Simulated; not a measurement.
## Angle-resolved view of monolayer MgCl2, strain +2 %

Wanted: the bands by layer, the work function or ionisation potential, and valence spectra of monolayer MgCl2, strain +2 %.

Method: DFT, PBEsol, plane-wave PAW, scalar-relativistic; PAW set soft_1.

## (1) The structure

The cell holds 3 atoms: 2 Cl and 1 Mg. Its edges and angles: a = 4.012 Å, b = 4.012 Å, c = 17.662 Å, α = 90.0°, β = 90.0°, γ = 90.0°. It derives from MgCl2. How the cell was made: sheets cut from a layered crystal; 1 sheet; biaxial strain (%): 2. Regions: L1, 1 atom (1 Cl); L2, 1 atom (1 Mg); L3, 1 atom (1 Cl). Vacuum lies along c.

As a file:

```cif
data_structure
_symmetry_space_group_name_H-M 'P 1'
_symmetry_Int_Tables_number 1
_cell_length_a 4.0122
_cell_length_b 4.0122
_cell_length_c 17.6619
_cell_angle_alpha 90.000
_cell_angle_beta 90.000
_cell_angle_gamma 90.000
_cell_volume 284.31
loop_
_atom_site_label
_atom_site_type_symbol
_atom_site_fract_x
_atom_site_fract_y
_atom_site_fract_z
_atom_site_occupancy
Cl1 Cl 0.00000 0.50000 0.57536 1
Mg2 Mg 0.50000 0.50000 0.50000 1
Cl3 Cl 0.50000 0.00000 0.42464 1
```

## (2) Relaxation

Levels and vacuum steps follow bond lengths, so the atoms are relaxed first. A dispersion term is on.

Input file input.yaml:

```yaml
crystal:
  lattice:
    - [4.01215266, 0.0, 0.0]
    - [0.0, 4.01215266, 0.0]
    - [0.0, 0.0, 17.6619429046]
  atoms:
    - { symbol: Cl, position: [0.0, 0.5, 0.575358156] }
    - { symbol: Mg, position: [0.5, 0.5, 0.5] }
    - { symbol: Cl, position: [0.5, 0.0, 0.424641844] }
kpoints:
  mp_grid: { grid: [6, 6, 1] }
scf:
  occupations: { method: fermi_dirac, width: 0.02 }
  n_extra_bands: 8
hamiltonian:
  xc: pbesol
  pseudopotentials: { kind: paw, paw: { folder: soft_1 }, xc_functional: pbe }
  dispersion: d3bj
output:
  forces: true
  write_potential: true
  volumetric_format: []
relax:
  f_tol: 0.03
  max_steps: 45
```

Run with:

```sh
$ dft run input.yaml --threads 4 --pin off --max-ram 11264MiB --backend cpu --events-out ev --progress --plain --runs-dir out
```

Numbers of over 12 decimals in the logs are rounded to 6 here.

What it wrote:

```text
scf.n_extra_bands = 8 over 12 filled bands (N_el = 24.0): the run solves 20 bands
Engine: dft, aarch64-unknown-linux-gnu
Pseudopotentials: kind: paw
Pseudopotential: Cl, paw, valence charge 7, recommended cutoff 420 eV (normal), soft_1/Cl.paw
Pseudopotential: Mg, paw, valence charge 10, recommended cutoff 420 eV (normal), soft_1/Mg.paw
Functional definition: PBEsol
  exchange = pbesol_x
  correlation = pbesol_c
Crystal: 3 atoms, lattice volume = 284.311 Å³
Basis set: ecut = 420 eV, 5531 PW (Γ), exchange–correlation on 54×54×240 points (8 copies of the dense FFT grid, shifted against one another)
Bands: 20, of which v1, the nominal top of the filled ones, is band 12 counted from 1 (11 counted from 0)
Symmetry: 8 space group operations
Space group: P-4m2 (ITA 115), of the structure as read, at distance tolerance 6.6e-5 Å
k-points: 10 of 36
Non-local potential: Cl, projectors of the file, l = 0: 2, l = 1: 2, l = 2: 1
Non-local potential: Mg, projectors of the file, l = 0: 3, l = 1: 2, l = 2: 1
PAW form: soft (Blöchl's): semilocal exchange-correlation on the pseudo side does not see the compensation charge
PAW frozen core: Cl, regenerated for the run's functional, and the local potential with it (the file was generated under x = pbe(κ = 0.804, μ = 0.219515), c = pbe(β = 0.066725))
PAW frozen core: Mg, regenerated for the run's functional, and the local potential with it (the file was generated under x = pbe(κ = 0.804, μ = 0.219515), c = pbe(β = 0.066725))
PAW one-centre angular grid: Cl, 110 points (default); XC on 64 Gauss nodes
PAW one-centre angular grid: Mg, 110 points (default); XC on 64 Gauss nodes
Initial density: superposition of atomic densities (neutral atoms: chi_scale 0, normalization atom)
Initial wavefunctions: pseudopotential atomic-orbital guess
Functional: x = pbesol(κ = 0.804, μ = 0.123457), c = pbesol(β = 0.046)
SCF iter   1: F=—  HF=-4039.545409 eV  |F-HF|=—  |Δ(HF+E_count)|=         —  Δρ=1.63e-2  dr2=1.53e0  ethr=3.10e-3  ⟨swp⟩=9.3  Hψ=1385  notcnv=0
preconditioner: auto → Resta (q_TF=auto, 1.807 Å⁻¹)  ε∞=1.4  [insulator: Δε(μ)=5.734 eV  Ē_g=13.455 eV  σ=0.020 eV  W_gap=1.00  n_scr=30 (ndim 8)  ℏωp=8.8 eV  f_vac=0.666  D(μ)=0.00/eV (n_scr^D=0)  ε∞_Penn≈1.4  vacuum switching on, ρ_ref=1.3e-2 e/Å³]
SCF iter   2: F=—  HF=-4039.091368 eV  |F-HF|=—  |Δ(HF+E_count)|=   4.54e-1  Δρ=6.84e-3  dr2=1.24e-1  ethr=3.10e-3  ⟨swp⟩=3.0  Hψ=443  notcnv=0  defer=31
SCF iter   3: F=—  HF=-4039.088969 eV  |F-HF|=—  |Δ(HF+E_count)|=   2.40e-3  Δρ=2.82e-3  dr2=2.19e-2  ethr=5.15e-4  ⟨swp⟩=2.5  Hψ=253  notcnv=0  defer=31
SCF iter   4: F=—  HF=-4039.094378 eV  |F-HF|=—  |Δ(HF+E_count)|=   5.41e-3  Δρ=3.48e-4  dr2=3.76e-4  ethr=9.14e-5  ⟨swp⟩=3.0  Hψ=329  notcnv=0  defer=31
SCF iter   5: F=—  HF=-4039.094686 eV  |F-HF|=—  |Δ(HF+E_count)|=   3.08e-4  Δρ=9.56e-5  dr2=1.85e-5  ethr=1.57e-6  ⟨swp⟩=2.0  Hψ=281  notcnv=0  defer=31
SCF iter   6: F=-4039.094716 eV  HF=-4039.094717 eV  |F-HF|=3.66e-7  |Δ(HF+E_count)|=   3.03e-5  Δρ=1.33e-5  dr2=8.01e-7  ethr=7.73e-8  ⟨swp⟩=12.0  Hψ=1515  notcnv=0
SCF 1 converged in 6 iterations: F = -4039.094716 eV  dr2 = 8.01e-7
  greatest PAW one-centre occupation: 1.000 electrons in one spin orbital (limit 2), on the Mg atom at site 1 (counted from 0), in its partial waves of l = 0
relax step   1: F+E_penalty+E_count = -4039.09471637 eV  Δ(F+E_penalty+E_count) = +0.000e0 eV  max|allowed force component| = 3.197e-1 eV/Å  Δτ_max = 0.0000 Å  (6 SCF iters, dr2 threshold 2.25e-5 eV, accepted)
Initial density: handed on by an earlier stage of this run
Initial wavefunctions: those handed on with the density
iter 1 solved again at ethr=3.33e-5 eV; its pass at ethr=3.10e-3 eV (dr2=7.98e-3 eV) is discarded
SCF iter   1: F=—  HF=-4039.117329 eV  |F-HF|=—  |Δ(HF+E_count)|=         —  Δρ=1.02e-3  dr2=7.46e-3  ethr=3.33e-5  ⟨swp⟩=2.3  Hψ=888  notcnv=0  defer=31
preconditioner: auto → Resta (q_TF=auto, 1.807 Å⁻¹)  ε∞=1.5  [insulator: Δε(μ)=5.167 eV  Ē_g=12.922 eV  σ=0.020 eV  W_gap=1.00  n_scr=30 (ndim 8)  ℏωp=8.8 eV  f_vac=0.684  D(μ)=0.00/eV (n_scr^D=0)  ε∞_Penn≈1.5  vacuum switching on, ρ_ref=1.2e-2 e/Å³]
SCF iter   2: F=—  HF=-4039.115104 eV  |F-HF|=—  |Δ(HF+E_count)|=   2.22e-3  Δρ=4.47e-4  dr2=4.06e-4  ethr=3.11e-5  ⟨swp⟩=3.0  Hψ=311  notcnv=0  defer=31
SCF iter   3: F=—  HF=-4039.115027 eV  |F-HF|=—  |Δ(HF+E_count)|=   7.61e-5  Δρ=1.80e-4  dr2=7.74e-5  ethr=1.69e-6  ⟨swp⟩=2.3  Hψ=263  notcnv=0  defer=31
SCF iter   4: F=-4039.115022 eV  HF=-4039.115022 eV  |F-HF|=3.47e-7  |Δ(HF+E_count)|=   5.72e-6  Δρ=2.31e-5  dr2=1.05e-6  ethr=2.66e-8  ⟨swp⟩=10.0  Hψ=1391  notcnv=0
SCF 2 converged in 4 iterations: F = -4039.115022 eV  dr2 = 1.05e-6
relax step   2: F+E_penalty+E_count = -4039.11502212 eV  Δ(F+E_penalty+E_count) = -2.031e-2 eV  max|allowed force component| = 1.021e-1 eV/Å  Δτ_max = 0.0481 Å  (4 SCF iters, dr2 threshold 6.39e-6 eV, accepted)
SCF iter   1: F=—  HF=-4039.117749 eV  |F-HF|=—  |Δ(HF+E_count)|=         —  Δρ=4.62e-4  dr2=1.48e-3  ethr=6.37e-5  ⟨swp⟩=5.1  Hψ=640  notcnv=0  defer=32
preconditioner: auto → Resta (q_TF=auto, 1.807 Å⁻¹)  ε∞=1.5  [insulator: Δε(μ)=5.234 eV  Ē_g=12.945 eV  σ=0.020 eV  W_gap=1.00  n_scr=30 (ndim 8)  ℏωp=8.8 eV  f_vac=0.686  D(μ)=0.00/eV (n_scr^D=0)  ε∞_Penn≈1.5  vacuum switching on, ρ_ref=1.2e-2 e/Å³]
SCF iter   2: F=—  HF=-4039.117311 eV  |F-HF|=—  |Δ(HF+E_count)|=   4.37e-4  Δρ=2.03e-4  dr2=8.44e-5  ethr=6.17e-6  ⟨swp⟩=2.0  Hψ=359  notcnv=0  defer=34
SCF iter   3: F=—  HF=-4039.117297 eV  |F-HF|=—  |Δ(HF+E_count)|=   1.44e-5  Δρ=8.12e-5  dr2=1.48e-5  ethr=3.52e-7  ⟨swp⟩=2.7  Hψ=245  notcnv=0  defer=34
SCF iter   4: F=—  HF=-4039.117297 eV  |F-HF|=—  |Δ(HF+E_count)|=   1.06e-7  Δρ=1.16e-5  dr2=3.10e-7  ethr=6.17e-8  ⟨swp⟩=2.2  Hψ=248  notcnv=0  defer=34
SCF iter   5: F=-4039.117297 eV  HF=-4039.117297 eV  |F-HF|=2.87e-9  |Δ(HF+E_count)|=   9.60e-8  Δρ=3.38e-6  dr2=2.81e-8  ethr=4.17e-10  ⟨swp⟩=10.1  Hψ=1141  notcnv=0
SCF 3 converged in 5 iterations: F = -4039.117297 eV  dr2 = 2.81e-8
relax step   3: F+E_penalty+E_count = -4039.11729698 eV  Δ(F+E_penalty+E_count) = -2.275e-3 eV  max|allowed force component| = 2.152e-3 eV/Å  Δτ_max = 0.0218 Å  (5 SCF iters, accepted)
NSCF: frozen V_eff on 10 k-points
the band table was solved once a step of the walk had ended and its energy, with any forces and stress, was formed, with the checks that follow a solve (1922 applications of the Hamiltonian). They found nothing against the state; the energy, forces and stress were not computed again (output.eigenvalues in the input reference)
WARN: The output density's exchange-correlation potential varies sharply where the density is thin. Do not read a vacuum level from v_tot or v_xc, or from such a field of the output density. On a cell that repeats whose density bears no net charge and no dipole along the vacuum's axis use v_es (v_loc + v_h of the components); under efield.dipole_correction with no amplitude use v_es + v_field, which holds any externa [...]
SCF converged after 5 iterations
Free energy (F): -4039.117297 eV
Harris-Foulkes:  -4039.117297 eV  (|F-HF|=2.87e-9)
Internal energy: -4039.117297 eV  (E = F + TS)
E sigma→0 (E₀):  -4039.117297 eV
Fermi energy:    -3.028010 eV
--- Per-component energies (eV) ---
  E_band       = -585.166826
  E_kinetic    = 375.551633
  E_local      = -8384.144082  (includes V_loc(G=0)·N_el)
  E_nonlocal   = 258.730417
  E_hartree    = 3739.996298
  E_xc         = -238.797775
  E_vxc        = -265.708771  (∫ρ·V_xc dr)
  E_paw        = -1573.623196  (= ΣΔE_a)
  E_vpaw       = -49.593676  (= ΣTr[D̂ρ^β])
  E_aug_tail   = 0.000042  (compensation charges beyond the density's cutoff)
  E_ewald      = 1783.215347
  E_disp       = -0.261708  (pairwise vdW)
  E_core_change = 0.215727  (= ΣΔE_core)
  E_smearing   = -0.000000  (= −TS)
  E_closure    = -0.000000  (closes the sum)
  Σ components = -4039.117297   (vs F -4039.117297, Δ=0.00e0)
--- Forces (eV/Å), atoms counted from 1 ---
  atom   1  Cl    -0.00000000     0.00000000    -0.00215202
  atom   2  Mg     0.00000000     0.00000000    -0.00000000
  atom   3  Cl    -0.00000000    -0.00000000     0.00215202
  max |Σ_I F_I| component: 1.72e-16 eV/Å
--- Band table (eV; the first three rows and the last of 10) ---
  k-point 0: bands = [... 8 lower, -7.0059, -6.2258, -5.7173, -5.7173, -0.4255, 0.8042, 2.2126, 2.2366, ... 4 higher]
  k-point 1: bands = [... 8 lower, -6.9700, -6.2477, -5.8347, -5.7040, 0.0368, 1.1661, 2.4533, 2.4609, ... 4 higher]
  k-point 2: bands = [... 8 lower, -6.8951, -6.3706, -5.9289, -5.6789, 0.7801, 2.0335, 3.0249, 3.1119, ... 4 higher]
  k-point 9: bands = [... 8 lower, -6.8893, -6.4966, -6.4966, -5.9634, 1.5204, 1.5204, 2.8510, 4.1727, ... 4 higher]
--- Relaxed structure (3 steps of the walk, 3 accepted, 0 SCFs on fresh bases) ---
  F+E_penalty+E_count = -4039.11729698 eV   max|allowed force component| = 2.152e-3 eV/Å
  atoms:
    - { symbol: Cl, position: [4.829074409797902e-19, 0.500000, 0.571406] }
    - { symbol: Mg, position: [0.500000, 0.500000, 0.5] }
    - { symbol: Cl, position: [0.500000, 0, 0.428594] }
```

Elapsed: 3.2 s, on 4 threads of Arm Neoverse V2, shared host; peak memory 0.46 GiB; 10 s of CPU time.

The steps of the relaxation:

| step | energy less that of the first step (eV) | largest force component (eV/Å) |
| --- | --- | --- |
| 1 | 0.0000 | 0.3197 |
| 2 | -0.0203 | 0.1021 |
| 3 | -0.0226 | 0.0022 |

Forces are held to the 8 operations that the run works with; a distortion that breaks them can't arise in this run.

The atoms that moved most (Å):

| atom | dx | dy | dz | length |
| --- | --- | --- | --- | --- |
| Cl1 | 0.000 | 0.000 | -0.070 | 0.070 |
| Cl3 | 0.000 | 0.000 | 0.070 | 0.070 |

The relaxed structure:

```xyz
3
Lattice="4.0122 0.0000 0.0000 0.0000 4.0122 0.0000 0.0000 0.0000 17.6619" Properties=species:S:1:pos:R:3
Cl    0.0000    2.0061   10.0921
Mg    2.0061    2.0061    8.8310
Cl    2.0061    0.0000    7.5698
```

This step gave:

```yaml
free_energy: -4039.1173 eV
fermi_energy: -3.028 eV
symmetry_operations: 8
gap_on_the_k_mesh: 5.242 eV
ionisation_potential_upper_face: 8.046 eV
upper_vacuum_level_less_the_lowest_empty_level_kohn_sham_affinity: 2.804 eV
ionisation_potential_lower_face: 8.046 eV
```

The relaxation ends 7.5 meV an atom lower, with a largest force component of 0.0022 eV/Å.

[end of part 1 of 2]

[Logs are printed without paths, hosts, clocks, repeated set-up lines and the standing remarks that a program may print on its own settings, such as how far it seeks lower states.]

[Hosts, paths, dates, database ids (printed as entryN), source tags and the programs' standing remarks are cut or masked in the printed files.]

[Maps of the electrostatic potential energy from the program leave out the sawtooth potential of an applied field or a dipole correction, so their vacuum need not be flat; work functions include it.]
